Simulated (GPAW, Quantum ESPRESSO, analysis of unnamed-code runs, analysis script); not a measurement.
# Where V_Li puts its levels in LiCl (Fm-3m) (Quantum ESPRESSO)

Aim: transition levels and formation energies of V_Li in LiCl (Fm-3m), from a cell of 54 host atoms with 1 Li taken out.

Method: Quantum ESPRESSO plane-wave DFT, PBEsol, GBRV 1.5 PBEsol potentials, in Quantum ESPRESSO 7.5.

## Step 1: The starting structure

The cell holds 53 atoms: 26 Li and 27 Cl. Its edges and angles: a = 10.740 Å, b = 10.740 Å, c = 10.740 Å, α = 60.0°, β = 60.0°, γ = 60.0°. It derives from LiCl (space group Fm-3m). Nearest the centre at fractional (0.667, 0.667, 0.333): Cl28 at 2.53 Å, Cl32 at 2.53 Å, Cl44 at 2.53 Å, Cl34 at 2.53 Å, Cl46 at 2.53 Å, Cl50 at 2.53 Å, Li45 at 3.58 Å, Li47 at 3.58 Å.

As a file:

```xyz
53
Lattice="0.0000 7.5947 7.5947 7.5947 0.0000 7.5947 7.5947 7.5947 0.0000" Properties=species:S:1:pos:R:3 pbc="T T T"
Li    0.0000    0.0000    0.0000
Cl    2.5316    2.5316    2.5316
Li    2.5316    2.5316    0.0000
Cl    5.0631    5.0631    2.5316
Li    5.0631    5.0631    0.0000
Cl    7.5947    7.5947    2.5316
Li    2.5316    0.0000    2.5316
Cl    5.0631    2.5316    5.0631
Li    5.0631    2.5316    2.5316
Cl    7.5947    5.0631    5.0631
Li    7.5947    5.0631    2.5316
Cl   10.1262    7.5947    5.0631
Li    5.0631    0.0000    5.0631
Cl    7.5947    2.5316    7.5947
Li    7.5947    2.5316    5.0631
Cl   10.1262    5.0631    7.5947
Li   10.1262    5.0631    5.0631
Cl   12.6578    7.5947    7.5947
Li    0.0000    2.5316    2.5316
Cl    2.5316    5.0631    5.0631
Li    2.5316    5.0631    2.5316
Cl    5.0631    7.5947    5.0631
Li    5.0631    7.5947    2.5316
Cl    7.5947   10.1262    5.0631
Li    2.5316    2.5316    5.0631
Cl    5.0631    5.0631    7.5947
Li    5.0631    5.0631    5.0631
Cl    7.5947    7.5947    7.5947
Li    7.5947    7.5947    5.0631
Cl   10.1262   10.1262    7.5947
Li    5.0631    2.5316    7.5947
Cl    7.5947    5.0631   10.1262
Li    7.5947    5.0631    7.5947
Cl   10.1262    7.5947   10.1262
Li   10.1262    7.5947    7.5947
Cl   12.6578   10.1262   10.1262
Li    0.0000    5.0631    5.0631
Cl    2.5316    7.5947    7.5947
Li    2.5316    7.5947    5.0631
Cl    5.0631   10.1262    7.5947
Li    5.0631   10.1262    5.0631
Cl    7.5947   12.6578    7.5947
Li    2.5316    5.0631    7.5947
Cl    5.0631    7.5947   10.1262
Li    5.0631    7.5947    7.5947
Cl    7.5947   10.1262   10.1262
Li    7.5947   10.1262    7.5947
Cl   10.1262   12.6578   10.1262
Li    5.0631    5.0631   10.1262
Cl    7.5947    7.5947   12.6578
Cl   10.1262   10.1262   12.6578
Li   10.1262   10.1262   10.1262
Cl   12.6578   12.6578   12.6578
```

Screening for the image-charge correction: ε∞ = 3.07, ε0 = 11.74, from a response run on this crystal (DFPT, PBEsol, ph.x of Quantum ESPRESSO) at that run's own cell.

The cell's shortest repeat is 10.7 Å.

## Step 2: Quantum ESPRESSO: the charge states

Each charge needs its own total energy at its own relaxed structure. The first state starts from small random displacements of the atoms near the defect, and the others from the structure of a charge already relaxed. A uniform background keeps charged cells neutral.

Method: Quantum ESPRESSO plane-wave DFT, PBEsol, GBRV 1.5 PBEsol potentials. One state in full; the table below says how the others differ.

Contents of pw.in:

```
&CONTROL
  calculation = 'relax'
  prefix = 'pwscf'
  outdir = './tmp'
  pseudo_dir = './pseudo'
  tprnfor = .true.
  disk_io = 'low'
  nstep = 70
  forc_conv_thr = 0.00078
  etot_conv_thr = 0.0001
/
&SYSTEM
  ibrav = 0
  nat = 53
  ntyp = 2
  ecutwfc = 40
  ecutrho = 324
  nbnd = 138
  occupations = 'fixed'
  tot_charge = -1
  nosym = .true.
/
&ELECTRONS
  conv_thr = 5d-08
  electron_maxstep = 100
  mixing_beta = 0.5
/
&IONS
  ion_dynamics = 'bfgs'
/
ATOMIC_SPECIES
Li     6.9400 li_pbesol_v1.4.uspp.F.UPF
Cl    35.4500 cl_pbesol_v1.4.uspp.F.UPF
CELL_PARAMETERS angstrom
   0.0000000000    7.5946750278    7.5946750278
   7.5946750278    0.0000000000    7.5946750278
   7.5946750278    7.5946750278    0.0000000000
ATOMIC_POSITIONS crystal
Li     0.0000000000    0.0000000000    0.0000000000
Cl     0.1666666667    0.1666666667    0.1666666667
[... 6 atom lines left out ...]
Li     0.0003572685    0.3339870397    0.3282301695
[... 3 atom lines left out ...]
Li    -0.0045755002    0.6650218881    0.0026877456
[... 7 atom lines left out ...]
Li     0.3337903327   -0.0041531176    0.3382680885
[... 6 atom lines left out ...]
Cl     0.4963990549    0.5025218904    0.4971164916
[... 3 atom lines left out ...]
Cl     0.4978488639    0.8314270088    0.1650313615
[... 1 atom line left out ...]
Cl     0.5001415614    0.8382710526    0.4957221700
[... 2 atom lines left out ...]
Li     0.6652849873   -0.0038783579    0.0001241684
[... 6 atom lines left out ...]
Cl     0.8276570965    0.5022593815    0.1686762127
Li     0.6688627189    0.3373361945    0.3289523818
Cl     0.8337360300    0.5052059288    0.4967767209
[... 2 atom lines left out ...]
Li     0.6679603834    0.6713784448   -0.0021554801
Cl     0.8385419584    0.8296019910    0.1667024254
[... 2 atom lines left out ...]
Cl     0.8333333333    0.8333333333    0.8333333333
K_POINTS crystal
1
0.25 0.25 0.25 1.0
```

Contents of pp_potential.in:

```
&INPUTPP
  prefix = 'pwscf'
  outdir = './tmp'
  filplot = 'potential.dat'
  plot_num = 11
/
&PLOT
  nfile = 1
  filepp(1) = 'potential.dat'
  iflag = 3
  output_format = 6
  fileout = 'potential.cube'
/
```

Started as:

```sh
$ OMP_NUM_THREADS=1 mpirun -n 4 pw.x -in pw.in > pw.out
$ OMP_NUM_THREADS=1 mpirun -n 4 pp.x -in pp_potential.in > pp_potential.out
```

Log:

```text
[shortened: banners, details of potentials and solvers, and blank lines are left out]
     bravais-lattice index     =            0
     lattice parameter (alat)  =      20.2966  a.u.
     unit-cell volume          =    5912.2690 (a.u.)^3
     number of atoms/cell      =           53
     number of atomic types    =            2
     number of electrons       =       268.00
     number of Kohn-Sham states=          138
     kinetic-energy cutoff     =      40.0000  Ry
     charge density cutoff     =     324.0000  Ry
     scf convergence threshold =      5.0E-08
     mixing beta               =       0.5000
     number of iterations used =            8  plain     mixing
     energy convergence thresh.=      1.0E-04
     force convergence thresh. =      7.8E-04
     Exchange-correlation= SLA  PW   PSX  PSC
                           (   1   4  10   8   0   0   0)
     nstep                     =           70
     crystal axes: (cart. coord. in units of alat)
               a(1) = (   0.000000   0.707107   0.707107 )
               a(2) = (   0.707107   0.000000   0.707107 )
               a(3) = (   0.707107   0.707107   0.000000 )
     PseudoPot. # 1 for Li read from file:
     li_pbesol_v1.4.uspp.F.UPF
     Pseudo is Ultrasoft, Zval =  3.0
     PseudoPot. # 2 for Cl read from file:
     cl_pbesol_v1.4.uspp.F.UPF
     Pseudo is Ultrasoft + core correction, Zval =  7.0
[...]
atomic species   valence    mass     pseudopotential
     Li                3.00     6.94000     Li( 1.00)
     Cl                7.00    35.45000     Cl( 1.00)
     No symmetry found
     site n.     atom                  positions (alat units)
[...]
k = 0.1768 0.1768 0.1768 ( 25296 PWs)   bands (ev):
   -41.1660 -41.1652 -41.1618 -41.1551 -41.1513 -41.1420 -41.1313 -41.0805
[...]
highest occupied, lowest unoccupied level (ev):     2.2342    8.3771
!    total energy              =   -1276.83360484 Ry
     estimated scf accuracy    <          7.8E-10 Ry
[...]
convergence has been achieved in  10 iterations
     Forces acting on atoms (cartesian axes, Ry/au):
     atom    1 type  1   force =    -0.00066010    0.00053454   -0.00947705
[...]
Total force =     0.065042     Total SCF correction =     0.000055
[...]
number of scf cycles    =   1
     number of bfgs steps    =   0
     energy             new  =   -1276.8336048448 Ry
     new trust radius        =       0.0193385129 bohr
[...]
ATOMIC_POSITIONS (crystal)
Li              -0.0002885483       -0.0003717880        0.0003257938
[...]
Self-consistent Calculation
[...]
k = 0.1768 0.1768 0.1768 ( 25296 PWs)   bands (ev):
   -41.0537 -41.0511 -41.0509 -41.0494 -41.0486 -41.0465 -41.0463 -41.0447
[...]
highest occupied, lowest unoccupied level (ev):     1.9294    8.4507
!    total energy              =   -1276.85726564 Ry
[...]
convergence has been achieved in   6 iterations
     Forces acting on atoms (cartesian axes, Ry/au):
     atom    1 type  1   force =     0.00023686    0.00014336   -0.00039295
[...]
Total force =     0.003627     Total SCF correction =     0.000034
[...]
bfgs converged in  14 scf cycles and  13 bfgs steps
[...]
End of BFGS Geometry Optimization
     Final energy             =   -1276.8572656432 Ry
[...]
ATOMIC_POSITIONS (crystal)
Li              -0.0016239213       -0.0017048597        0.0012177986
[...]
JOB DONE.
```

Elapsed: 14 min, on 4 MPI ranks of Arm Neoverse V2, shared host; peak memory 3 GiB.

The runs, on 4 MPI ranks of Arm Neoverse V2, shared host:

| charge | moment held (μB) | k-points | occupations | outcome | force calls | largest force component (eV/Å) | time |
| --- | --- | --- | --- | --- | --- | --- | --- |
| −1 | no spin | one point at (¼, ¼, ¼) | fixed | converged | 14 | 0.020 | 14 min |
| +1 | no spin | one point at (¼, ¼, ¼) | fixed | not converged | - | - | 7.8 min |
| +1 | no spin | one point at (¼, ¼, ¼) | 0.01 eV wide | converged | 12 | 0.018 | 19 min |
| +1 | 2 | one point at (¼, ¼, ¼) | fixed | converged | 4 | 0.020 | 8.6 min |
| 0 | 1 | one point at (¼, ¼, ¼) | fixed | not converged | - | - | 15 min |
| 0 | 1 | one point at (¼, ¼, ¼) | 0.01 eV wide | timeout | 5 | - | 13 min |

## Step 3: Corrections and levels

A charged cell interacts with its periodic copies and the background. The energy of a point charge, screened by the host's static dielectric constant, removes the leading part. The potential at far atoms (Gaussian weight of 0.7 Å), less the host's and less the model's, gives a shift, which enters times the charge.

The host is the defect-free supercell at the same k-points; band edges come from the unit cell, dense mesh. Chemical potentials: Cl (Cl2 molecule) and Li (bcc), in the same program.

Quantum ESPRESSO, by state, in eV:

| charge | moment (μB) | energy over the host, electrons at the valence top | point-charge term | shift at far sites | its spread | correction |
| --- | --- | --- | --- | --- | --- | --- |
| −1 | 0 | 200.293 | 0.185 | -0.093 | 0.051 | 0.278 |
| +1 | 0 | 200.468 | 0.185 | -0.218 | 0.014 | -0.033 |
| +1 | 2 | 200.427 | 0.185 | -0.211 | 0.016 | -0.026 |

Potentials at atomic sites for charge −1, some of the atoms:

| atom | distance from the model charge, at the starting site (Å) | potential less the host's (eV) | point-charge model (eV) |
| --- | --- | --- | --- |
| Cl46 | 2.611 | 0.158 | 0.119 |
| Cl34 | 2.614 | 0.163 | 0.118 |
| Li45 | 3.484 | -0.117 | 0.018 |
| Li21 | 3.495 | -0.116 | 0.018 |
| Li9 | 3.498 | -0.118 | 0.017 |
| Li33 | 3.507 | -0.115 | 0.017 |
| Cl40 | 4.384 | -0.191 | -0.033 |
| Cl20 | 4.390 | -0.191 | -0.034 |
| Cl51 | 4.394 | -0.185 | -0.034 |
| Li29 | 5.031 | -0.117 | -0.061 |
| Li1 | 5.038 | -0.117 | -0.062 |
| Cl10 | 5.653 | -0.112 | -0.059 |
| Cl38 | 5.654 | -0.107 | -0.059 |
| Cl48 | 5.655 | -0.114 | -0.059 |
| Cl24 | 5.655 | -0.119 | -0.059 |
| Li5 | 6.196 | -0.222 | -0.062 |
| Li27 | 6.199 | -0.219 | -0.062 |
| Li17 | 6.201 | -0.218 | -0.062 |

Levels between the charges obtained, the lowest state of each, in eV from the valence top:

| level | corrected | uncorrected |
| --- | --- | --- |
| (+1/−1) | 0.085 | -0.067 |

Limit set by the element alone; other compounds of these elements are not counted. Chemical potentials from the elements' reference states: Cl 0.00 eV, Li -3.77 eV. Formation energies (Cl-rich), with the Fermi level at the valence top and at the conduction bottom (gap 6.35 eV):

| charge | at valence top (eV) | at conduction bottom (eV) | correction included (eV) |
| --- | --- | --- | --- |
| +1 | 1.11 | 7.47 | -0.03 |
| −1 | 1.28 | -5.07 | 0.28 |

```
Fermi level (eV)  lowest formation energy (eV)
            0.00                          1.11
            0.58                          0.71
            1.15                          0.13
            1.73                         -0.45
            2.31                         -1.02
            2.88                         -1.60
            3.47                         -2.18
            4.04                         -2.76
            4.62                         -3.34
            5.20                         -3.91
            5.77                         -4.49
            6.35                         -5.07
```

Limit set by the element alone; other compounds of these elements are not counted. Chemical potentials from the elements' reference states: Li 0.00 eV, Cl -3.77 eV. Formation energies (Li-rich), with the Fermi level at the valence top and at the conduction bottom (gap 6.35 eV):

| charge | at valence top (eV) | at conduction bottom (eV) | correction included (eV) |
| --- | --- | --- | --- |
| +1 | 4.88 | 11.24 | -0.03 |
| −1 | 5.05 | -1.30 | 0.28 |

(Fermi level (eV), lowest formation energy (eV)): (0.00, 4.88), (0.58, 4.48), (1.15, 3.90), (1.73, 3.32), (2.31, 2.75), (2.88, 2.17), (3.47, 1.59), (4.04, 1.01), (4.62, 0.43), (5.20, -0.14), (5.77, -0.72), (6.35, -1.30)

## Step 4: Outcome

```json
{"gap of the host": "6.35 eV", "formation energy at charge minus 1, Fermi level at the valence top, the exchanged atoms from their elements": "5.05 eV"}
```

What this shows: With Quantum ESPRESSO, V_Li has (+1/−1) at 0.08 eV from the valence top, in doubt (see the remarks), in a gap of 6.35 eV (charges −1 to +1 were run). The largest correction, 0.278 eV at charge −1, is 0.185 eV from the point charge and 0.093 eV from the shift. (+1/−1) stands at 0.08 eV corrected and at -0.07 eV uncorrected; the second value is within 0.25 eV of a band edge or past it. The correction assumes a bound carrier. (+1/−1) lies within 0.15 eV of a band edge, inside the error of the method. At this k-point the host supercell misses the unit cell's energy on a dense mesh by 0.016 eV an atom, so the levels may move on a mesh. At charge +1 the lowest empty level stands within 0.1 eV of the host's valence top or under it, so that hole isn't clearly bound. (+1/−1) spans a charge that has no result, so that charge could cut in, and the level and the lowest energies near it are unproven. Runs at charge 0 gave no result, so steps to that charge are missing. Under Cl-rich conditions the lowest formation energy of the charges run is negative for Fermi levels from 1.28 to 6.35 eV. Under Li-rich conditions the lowest formation energy of the charges run is negative for Fermi levels from 5.05 to 6.35 eV. Where the chemical potentials rest on the Cl2 molecule, as in the limit rich in that element, it is taken at 0 K, with no correction of the binding and no zero-point energy. Limits: one k-point off the zone centre stands for the whole zone; PBEsol makes the gap too small and tends to spread out bound carriers.

[Logs are printed without paths, hosts, clocks, repeated set-up lines and the standing remarks that a program may print on its own settings, such as how far it seeks lower states.]

[Hosts, paths, dates, database ids (printed as entryN), source tags and the programs' standing remarks are cut or masked in the printed files.]

[Where a table of states has a column of steps, it counts the stored structures, which are thinned; the runs took as many ionic steps or more.]

[For some hosts the program warned that the k-mesh of the response run may be too coarse for force constants and the static dielectric constant; such warnings are not shown here.]
